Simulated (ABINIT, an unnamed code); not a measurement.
# NbC (Niobocarbide): phonons by linear response, part 2 of 4

Aim: the phonon dispersion of NbC (Niobocarbide), checked by a second program.

ABINIT 10.8.3; DFT LDA, scalar-relativistic, plane waves, PseudoDojo norm-conserving pseudopotentials.

So far. Step 3 (Relaxation): The volume changes by -2.7 % in this run and stands -2.7 % from the first cell. Step 4 (Ground state): The cell stands at -0.81 GPa: the relaxation ran with a smoothed and higher cutoff, and the difference is a stress of the finite basis. The relaxed cell has a = 4.429 Å (conventional setting).

**5. Linear response at Γ**

At q = 0 one unit cell holds all displacements. The response is solved for single atoms along the cell's directions, and symmetry skips those that follow from others. The crystal is treated as a metal, which screens a static field, so no field response is asked.

The input, dfpt_gamma.abi:

```

# common to the responses
getwfk_filepath "gso_WFK"
kptopt 2
nqpt 1
qpt 0.0 0.0 0.0
asr 0
chneut 0

# displacements
rfphon 1
rfatpol 1 2
rfdir 1 1 1
tolvrs 1.0d-10
prtwf 0
prtpot 1

# basis, mesh and filling
ecut 37.0
ngkpt 10 10 10
nshiftk 1
shiftk 0.0 0.0 0.0
istwfk *1
occopt 7
tsmear 0.01
nband 15
nstep 100
diemac 1000000.0
prtebands 0
prtgsr 0

# cell and atoms
acell 5.918390176 5.918390176 5.918390176
rprim 
    0.0 0.7071067812 0.7071067812
    0.7071067812 0.0 0.7071067812
    0.7071067812 0.7071067812 0.0
ntypat 2
znucl 41 6
natom 2
typat 1 2
xred 
    0.0 0.0 0.0
    0.5 0.5 0.5
pp_dirpath "./pseudo"
pseudos "Nb.upf, C.upf"
```

On the command line:

```sh
> OMP_NUM_THREADS=1 mpirun -n 4 abinit dfpt_gamma.abi > dfpt_gamma.log
```

Numbers of over 12 decimals in the logs are rounded to 6 here.

dfpt_gamma.abo, the main output file:

```text
[banners, grids, parts of the stress and lines that vanish by symmetry left out]
- input  file    -> dfpt_gamma.abi
- output file    -> dfpt_gamma.abo
- root for input  files -> dfpt_gammai
- root for output files -> dfpt_gammao

 Symmetries : space group Fm -3 m (#225); Bravais cF (face-center cubic)
================================================================================
 Values of the parameters that define the memory need of the present run (RF).
     intxc =       0      iscf =       7    lmnmax =       6     lnmax =       6
     mgfft =      36  mpssoang =       3    mqgrid =    3001     natom =       2
  nloc_mem =       1    nspden =       1   nspinor =       1    nsppol =       1
      nsym =      48    n1xccc =    2501    ntypat =       2    occopt =       7
   xclevel =       1
-    mband =          15        mffmem =           1         mkmem =         126
-   mkqmem =         126        mk1mem =         126           mpw =        1596
      nfft =       46656          nkpt =         504
- my_mband =          15
================================================================================
================================================================================

--------------------------------------------------------------------------------
------------- Echo of variables that govern the present computation ------------
--------------------------------------------------------------------------------
-
- outvars: echo of selected default values
-   iomode0 =  0 , fftalg0 =312 , wfoptalg0 =  0
-
- outvars: echo of global parameters not present in the input file
-  max_nthreads =    1
-
 -outvars: echo values of preprocessed input variables
 [... echo left out ...]
================================================================================

 chkinp: Checking input parameters for consistency.

[...]
== DATASET  1 ==================================================================
-   mpi_nproc: 4, omp_nthreads: 1 (-1 if OMP is not activated)

--- !DatasetInfo
iteration_state: {dtset: 1, }
dimensions: {natom: 2, nkpt: 504, mband: 15, nsppol: 1, nspinor: 1, nspden: 1, mpw: 1596, }
cutoff_energies: {ecut:  37.0, pawecutdg:  -1.0, }
electrons: {nelect:   1.70000000E+01, charge:   0.00000000E+00, occopt:   7.00000000E+00, tsmear:   1.00000000E-02, }
meta: {optdriver: 1, rfphon: 1, }
...

 mkfilename: getwfk from: gso_WFK

 Real(R)+Recip(G) space primitive vectors, cartesian coordinates (Bohr,Bohr^-1):
 R(1)=  0.0000000  4.1849338  4.1849338  G(1)= -0.1194762  0.1194762  0.1194762
 R(2)=  4.1849338  0.0000000  4.1849338  G(2)=  0.1194762 -0.1194762  0.1194762
 R(3)=  4.1849338  4.1849338  0.0000000  G(3)=  0.1194762  0.1194762 -0.1194762
 Unit cell volume ucvol=  1.4658711E+02 bohr^3
 Angles (23,13,12)=  6.00000000E+01  6.00000000E+01  6.00000000E+01 degrees
 setup1 : take into account q-point for computing boxcut.

 getcut: wavevector=  0.0000  0.0000  0.0000  ngfft=  36  36  36
         ecut(hartree)=     37.000   => boxcut(ratio)=   2.22143

 getcut : COMMENT -
  Note that boxcut > 2.2 ; recall that boxcut=Gcut(box)/Gcut(sphere) = 2
  is sufficient for exact treatment of convolution.
  Such a large boxcut is a waste : you could raise ecut
  e.g. ecut=   45.646510 Hartrees makes boxcut=2

--- Pseudopotential description ------------------------------------------------
- pspini: atom type   1  psp file is ./pseudo/Nb.upf

- pspini: atom type   2  psp file is ./pseudo/C.upf

   3.39462099E+02                                ecore*ucvol(ha*bohr**3)
--------------------------------------------------------------------------------

 ==>  initialize data related to q vector <==

 The list of irreducible perturbations for this q vector is:
    1)    idir= 1    ipert=   1
    2)    idir= 1    ipert=   2

[...]
The perturbation idir=   2  ipert=   1 is
 symmetric of a previously calculated perturbation.
 So, its SCF calculation is not needed.

 The perturbation idir=   3  ipert=   1 is
 symmetric of a previously calculated perturbation.
 So, its SCF calculation is not needed.

 The perturbation idir=   2  ipert=   2 is
 symmetric of a previously calculated perturbation.
 So, its SCF calculation is not needed.

 The perturbation idir=   3  ipert=   2 is
 symmetric of a previously calculated perturbation.
 So, its SCF calculation is not needed.

--------------------------------------------------------------------------------
 Perturbation wavevector (in red.coord.)   0.000000  0.000000  0.000000
 Perturbation : displacement of atom   1   along direction   1
 Found     4 symmetries that leave the perturbation invariant.

[...]
dfpt_looppert : total number of electrons, from k and k+q
  fully or partially occupied states are    1.700000E+01 and    1.700000E+01.
 Initialisation of the first-order wave-functions :
  ireadwf=   0

--- !BeginCycle
iteration_state: {dtset: 1, }
solver: {iscf: 7, nstep: 100, nline: 4, wfoptalg: 0, }
tolerances: {tolvrs: 1.00E-10, }
...

     iter   2DEtotal(Ha)        deltaE(Ha) residm    vres2
-ETOT  1   4.953512     -1.942E+03 9.978E+00 8.466E+02
 ETOT  2   4.317008     -6.365E-01 2.624E-01 2.257E+01
 ETOT  3   4.306532     -1.048E-02 2.166E-03 1.923E+00
 ETOT  4   4.305887     -6.450E-04 7.192E-04 1.952E-02
 ETOT  5   4.305881     -5.638E-06 1.732E-05 9.385E-05
[...]
At SCF step    9       vres2   =  2.52E-12 < tolvrs=  1.00E-10 =>converged.
[...]
Mean square residual over all n,k,spin=   57.442E-14; max=  12.299E-10

 Thirteen components of 2nd-order total energy (hartree) are
 1,2,3: 0th-order hamiltonian combined with 1st-order wavefunctions
     kin0=   1.48467230E+03 eigvalue=   8.22155520E+01  local=  -1.19947096E+03
 4,5,6: 1st-order hamiltonian combined with 1st and 0th-order wfs
 loc psp =  -1.78420879E+03  Hartree=   4.71565873E+02     xc=  -1.02756423E+02
 note that "loc psp" includes a xc core correction that could be resolved
 7,8,9: eventually, occupation + non-local contributions
    edocc=   2.72374737E+02     enl0=   9.33590581E+02   enl1=  -2.10017454E+03
 1-9 gives the relaxation energy (to be shifted if some occ is /=2.0)
   erelax=  -1.94219166E+03
 10,11,12 Non-relaxation  contributions : frozen-wavefunctions and Ewald
 fr.local=   8.40732396E+02 fr.nonlo=   1.04678836E+03  Ewald=   5.20479175E+01
 13,14 Frozen wf xc core corrections (1) and (2)
 frxc 1  =  -1.61166536E+02  frxc 2 =   1.68095403E+02
 Resulting in :
 2DEtotal=    0.4305881111E+01 Ha. Also 2DEtotal=    0.117168994046E+03 eV
    (2DErelax=   -1.9421916640E+03 Ha. 2DEnonrelax=    1.9464975451E+03 Ha)
    (  non-var. 2DEtotal :    4.3058813488E+00 Ha)

[...]
Perturbation wavevector (in red.coord.)   0.000000  0.000000  0.000000
 Perturbation : displacement of atom   2   along direction   1
 Found     4 symmetries that leave the perturbation invariant.

--------------------------------------------------------------------------------

--------------------------------------------------------------------------------

 dfpt_looppert : total number of electrons, from k and k+q
  fully or partially occupied states are    1.700000E+01 and    1.700000E+01.
 Initialisation of the first-order wave-functions :
  ireadwf=   0

--- !BeginCycle
iteration_state: {dtset: 1, }
solver: {iscf: 7, nstep: 100, nline: 4, wfoptalg: 0, }
tolerances: {tolvrs: 1.00E-10, }
...

     iter   2DEtotal(Ha)        deltaE(Ha) residm    vres2
-ETOT  1   5.582356     -5.631E+02 2.937E+00 4.935E+03
[...]
ETOT  8   4.310024     -4.705E-10 1.220E-07 1.454E-09
 ETOT  9   4.310024     -3.183E-12 7.354E-09 1.296E-11

 At SCF step    9       vres2   =  1.30E-11 < tolvrs=  1.00E-10 =>converged.
[...]
Mean square residual over all n,k,spin=   38.789E-13; max=  73.540E-10

 Thirteen components of 2nd-order total energy (hartree) are
 1,2,3: 0th-order hamiltonian combined with 1st-order wavefunctions
     kin0=   5.83676898E+02 eigvalue=  -4.53807536E+01  local=  -1.92173068E+02
 4,5,6: 1st-order hamiltonian combined with 1st and 0th-order wfs
 loc psp =  -2.36242525E+02  Hartree=   5.52080945E+01     xc=  -1.59918660E+01
 note that "loc psp" includes a xc core correction that could be resolved
 7,8,9: eventually, occupation + non-local contributions
    edocc=   1.71602765E+01     enl0=   1.61866181E+02   enl1=  -8.92489001E+02
 1-9 gives the relaxation energy (to be shifted if some occ is /=2.0)
   erelax=  -5.64365763E+02
 10,11,12 Non-relaxation  contributions : frozen-wavefunctions and Ewald
 fr.local=   6.61206304E+01 fr.nonlo=   4.51511911E+02  Ewald=   5.20479175E+01
 13,14 Frozen wf xc core corrections (1) and (2)
 frxc 1  =  -1.47241461E+01  frxc 2 =   1.37194748E+01
 Resulting in :
 2DEtotal=    0.4310024302E+01 Ha. Also 2DEtotal=    0.117281736003E+03 eV
    (2DErelax=   -5.6436576331E+02 Ha. 2DEnonrelax=    5.6867578761E+02 Ha)
    (  non-var. 2DEtotal :    4.3100245997E+00 Ha)

[...]
---- first-order wavefunction calculations are completed ----

 ==> Compute Derivative Database <==

 [... matrices left out ...]
  Phonon wavevector (reduced coordinates) :  0.00000  0.00000  0.00000
 Phonon energies in Hartree :
   1.589385E-05  1.589385E-05  1.589385E-05  2.519040E-03  2.519040E-03
   2.519040E-03
 Phonon frequencies in cm-1    :
-  3.488297E+00  3.488297E+00  3.488297E+00  5.528654E+02  5.528654E+02
-  5.528654E+02

== END DATASET(S) ==============================================================
================================================================================

 -outvars: echo values of variables after computation
            acell      5.9183901760E+00  5.9183901760E+00  5.9183901760E+00 Bohr
           etotal      4.3100243017E+00
            fcart      0.0000000000E+00  0.0000000000E+00  0.0000000000E+00
           strten      0.0000000000E+00  0.0000000000E+00  0.0000000000E+00
================================================================================
```

Read from the output:

* largest acoustic frequency at the zone centre before the sum rule: 3.49 cm⁻¹
* highest optical zone-centre mode (no LO-TO term): 552.9 cm⁻¹
* lowest optical zone-centre mode: 552.9 cm⁻¹

The acoustic modes at Γ come out as far as 3.5 cm⁻¹ from zero, where they should vanish, a small numerical error.

**6. Linear response on the mesh**

Linear response treats each wavevector of the 2×2×2 mesh in the unit cell; the first-order potentials are kept for the electron-phonon matrix elements.

The input, dfpt_q.abi:

```
ndtset 2

# wavevectors
qpt1 0.5 0.0 0.0
qpt2 0.5 0.5 0.0

# displacements
getwfk_filepath "gso_WFK"
getwfq_filepath "gso_WFK"
kptopt 3
nqpt 1
rfphon 1
rfatpol 1 2
rfdir 1 1 1
tolvrs 1.0d-10
prtwf 0
prtpot 1

# basis, mesh and filling
ecut 37.0
ngkpt 10 10 10
nshiftk 1
shiftk 0.0 0.0 0.0
istwfk *1
occopt 7
tsmear 0.01
nband 15
nstep 100
diemac 1000000.0
prtebands 0
prtgsr 0

# cell and atoms
acell 5.918390176 5.918390176 5.918390176
rprim 
    0.0 0.7071067812 0.7071067812
    0.7071067812 0.0 0.7071067812
    0.7071067812 0.7071067812 0.0
ntypat 2
znucl 41 6
natom 2
typat 1 2
xred 
    0.0 0.0 0.0
    0.5 0.5 0.5
pp_dirpath "./pseudo"
pseudos "Nb.upf, C.upf"
```

On the command line:

```sh
> OMP_NUM_THREADS=1 mpirun -n 4 abinit dfpt_q.abi > dfpt_q.log
```

dfpt_q.abo, the main output file:

```text
[banners, grids, parts of the stress and lines that vanish by symmetry left out]
- input  file    -> dfpt_q.abi
- output file    -> dfpt_q.abo
- root for input  files -> dfpt_qi
[...]
DATASET    1 : space group Fm -3 m (#225); Bravais cF (face-center cubic)
[...]
nfft =       46656          nkpt =        1000
[...]
DATASET    2 : space group Fm -3 m (#225); Bravais cF (face-center cubic)
[...]
nfft =       46656          nkpt =        1000
[...]
== DATASET  1 ==================================================================
[...]
cutoff_energies: {ecut:  37.0, pawecutdg:  -1.0, }
[...]
Perturbation : displacement of atom   1   along direction   1
[...]
-ETOT  1   7.011609     -2.255E+03 9.870E+00 3.014E+04
 ETOT  2   7.830045      8.184E-01 1.033E-01 3.523E+04
 ETOT  3   3.051130     -4.779E+00 5.751E-03 9.568E+01
 ETOT  4   3.037548     -1.358E-02 2.075E-04 6.034E-01
 ETOT  5   3.037440     -1.079E-04 6.015E-06 2.300E-03
[...]
At SCF step   12       vres2   =  1.88E-13 < tolvrs=  1.00E-10 =>converged.
[...]
Perturbation : displacement of atom   1   along direction   2
[...]
-ETOT  1   2.366175     -1.967E+03 1.006E+01 1.871E+02
[...]
At SCF step    8       vres2   =  5.45E-11 < tolvrs=  1.00E-10 =>converged.
[...]
Perturbation : displacement of atom   2   along direction   1
[...]
-ETOT  1   12.688468108096     -5.858E+02 1.743E+00 5.929E+04
[...]
At SCF step   11       vres2   =  9.09E-12 < tolvrs=  1.00E-10 =>converged.
[...]
Perturbation : displacement of atom   2   along direction   2
[...]
-ETOT  1   7.384687     -5.635E+02 1.760E+00 6.154E+03
[...]
At SCF step   11       vres2   =  3.80E-14 < tolvrs=  1.00E-10 =>converged.
[...]
Phonon wavevector (reduced coordinates) :  0.50000  0.00000  0.00000
 Phonon energies in Hartree :
[...]
Phonon frequencies in cm-1    :
-  1.231326E+02  1.231326E+02  1.714993E+02  6.089199E+02  6.089199E+02
-  6.714348E+02
[...]
== DATASET  2 ==================================================================
[...]
cutoff_energies: {ecut:  37.0, pawecutdg:  -1.0, }
[...]
Perturbation : displacement of atom   1   along direction   1
[...]
-ETOT  1   8.507427     -2.151E+03 9.775E+00 5.510E+03
[...]
At SCF step   11       vres2   =  2.52E-12 < tolvrs=  1.00E-10 =>converged.
[...]
Perturbation : displacement of atom   2   along direction   1
[...]
-ETOT  1   8.015796     -5.808E+02 2.569E+00 2.008E+04
[...]
ETOT 10   5.380163     -2.406E-10 9.315E-10 5.322E-10
 ETOT 11   5.380163      6.821E-13 6.967E-11 8.534E-12
 At SCF step   11       vres2   =  8.53E-12 < tolvrs=  1.00E-10 =>converged.
[...]
Phonon wavevector (reduced coordinates) :  0.50000  0.50000  0.00000
 Phonon energies in Hartree :
[...]
Phonon frequencies in cm-1    :
-  2.128113E+02  2.128113E+02  2.496024E+02  5.653640E+02  5.653640E+02
-  6.063689E+02
[...]
strten1     0.0000000000E+00  0.0000000000E+00  0.0000000000E+00
           strten2     0.0000000000E+00  0.0000000000E+00  0.0000000000E+00
================================================================================
```

This step gave:

* lowest mode on the q mesh (acoustic ones at the zone centre apart): 123.1 cm⁻¹

Frequencies (cm⁻¹) before the sum rule at the irreducible wavevectors but Γ, which is solved apart; negative means imaginary. Frequencies by wavevector:

```
q (fractions)  star  mode 1  mode 2  mode 3  mode 4  mode 5  mode 6
      0.5 0 0     4   123.1   123.1   171.5   608.9   608.9   671.4
    0.5 0.5 0     3   212.8   212.8   249.6   565.4   565.4   606.4
```

(Continued in part 3 of 4.)

[Host names and launcher messages were left out of these logs when they were recorded.]

[Logs are printed without paths, hosts, clocks, repeated set-up lines and the standing remarks that a program may print on its own settings, such as how far it seeks lower states.]

[Hosts, paths, dates, database ids (printed as entryN), source tags and the programs' standing remarks are cut or masked in the printed files.]
